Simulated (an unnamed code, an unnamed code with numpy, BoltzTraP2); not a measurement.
## SiC (Moissanite 3C): hole mobility, acoustic against temperature, fitted and tested on a withheld row

System: SiC (Moissanite 3C), 1 Si and 1 C in the cell, space group F-43m. Cell as run: a = 3.082, b = 3.082, c = 3.082 Å, angles 60.0, 60.0, 60.0°, 2 atoms. From the study “SiC (Moissanite 3C): polar coupling, polarons and model mobilities”.

Method: DFT LDA, scalar-relativistic, plane waves, PAW (unnamed code). Settings shared by all rows: cutoff 420 eV. The relaxation-time mobilities include in-scattering, computed again from the inputs after a first pass without it. The continuum model cannot tell whether a carrier traps itself on a few atoms, as holes do in many halides and oxides. Two models stand side by side: the polaron model dresses the carrier and counts polar modes alone, while the relaxation-time model keeps the bare mass and adds acoustic and impurity scattering, so their mobilities need not agree. Hellwarth's formula also reads low where kT is well under the phonon energy, by about 3kT/2ħω. These are closed-form models on parabolic, isotropic bands, good for trends.

Models at n = N_ionised = 1e16 cm^-3; no intervalley or optical deformation scattering.

The table, with one value held back:

```
temperature (K)  hole mobility, acoustic (cm²/Vs)
            100                              2160
            150                              1180
            200                               764
            300                               416
            400                               270
            500                                 ?
            700                               117
```

Q: Fit the rows given and predict the hole mobility, acoustic at temperature = 500 K.

**Law.** Phonon-limited mobilities often follow a power of the temperature over a limited range, a straight line of ln μ against ln T. Only rows from 200 K up are used. In symbols, ln μ = c0 + c1 ln T, with hole mobility, acoustic in cm²/Vs.

**Fit.** Least squares on 4 rows: the means are 5.88617 for ln T and 5.75747 for ln μ; the sums about the means are Sxx = 0.832076 and Sxy = -1.24636. So c1 = Sxy/Sxx = -1.4979 and c0 = 5.75747 − c1 × 5.88617 = 14.574.

```
temperature (K)    ln T    ln μ  computed    fit  computed − fit
            200  5.2983  6.6386       764  763.3             0.7
            300  5.7038  6.0307       416  415.8             0.2
            400  5.9915  5.5984       270  270.2            -0.2
            700  6.5511  4.7622       117  116.9             0.1
```

The exponent is c1 = -1.5, so μ goes as T^-1.5 over this range. This recovers the T^(−3/2) law that the deformation-potential formula has built in.

**Prediction.** At temperature = 500 K, ln T = 6.2146, the fit gives ln μ = 5.2652, so the law predicts 193.5 cm²/Vs. The computed value is 193 cm²/Vs, within one unit of its last digit of the prediction. The row lies between fitted rows, so this is an interpolation.

Measured cost of this study's runs, whether or not they are used above (LDA, SiC, 2 atoms), all on 4 threads of Arm Neoverse V1, shared host:

| program | run | k-mesh | cutoff | dense mesh | runs | wall time |
| --- | --- | --- | --- | --- | --- | --- |
| unnamed code | SCF | 8×8×8 | 420 eV | – | 4 | 0.39 to 0.94 s each |
| unnamed code | SCF | 10×10×10 | 420 eV | – | 1 | 0.6 s |
| unnamed code | SCF, dense-mesh levels and bands, from a saved state | 10×10×10 | 420 eV | 24×24×24 | 1 | 2.5 s |
| unnamed code | SCF and states at listed k-points, from a saved state | 10×10×10 | 420 eV | – | 1 | 1.1 s |
| BoltzTraP2 | BoltzTraP2 interpolation and integration | – | – | 24×24×24 | 1 | 8.4 s |
| unnamed code | SCF and states at listed k-points | 8×8×8 | 420 eV | – | 4 | 0.51 to 0.73 s each |
| unnamed code | relaxation of atoms and states at listed k-points | 8×8×8 | 420 eV | – | 2 | 2.1 s each |
| unnamed code | DFPT phonons | 10×10×10 | 420 eV | – | 1 | 7.6 s |

[Launcher and loader lines and one remark on files are left out of these logs.]

[Logs are printed without paths, hosts, clocks, repeated set-up lines and the standing remarks that a program may print on its own settings, such as how far it seeks lower states.]

[Hosts, paths, dates, database ids (printed as entryN), source tags and the programs' standing remarks are cut or masked in the printed files.]
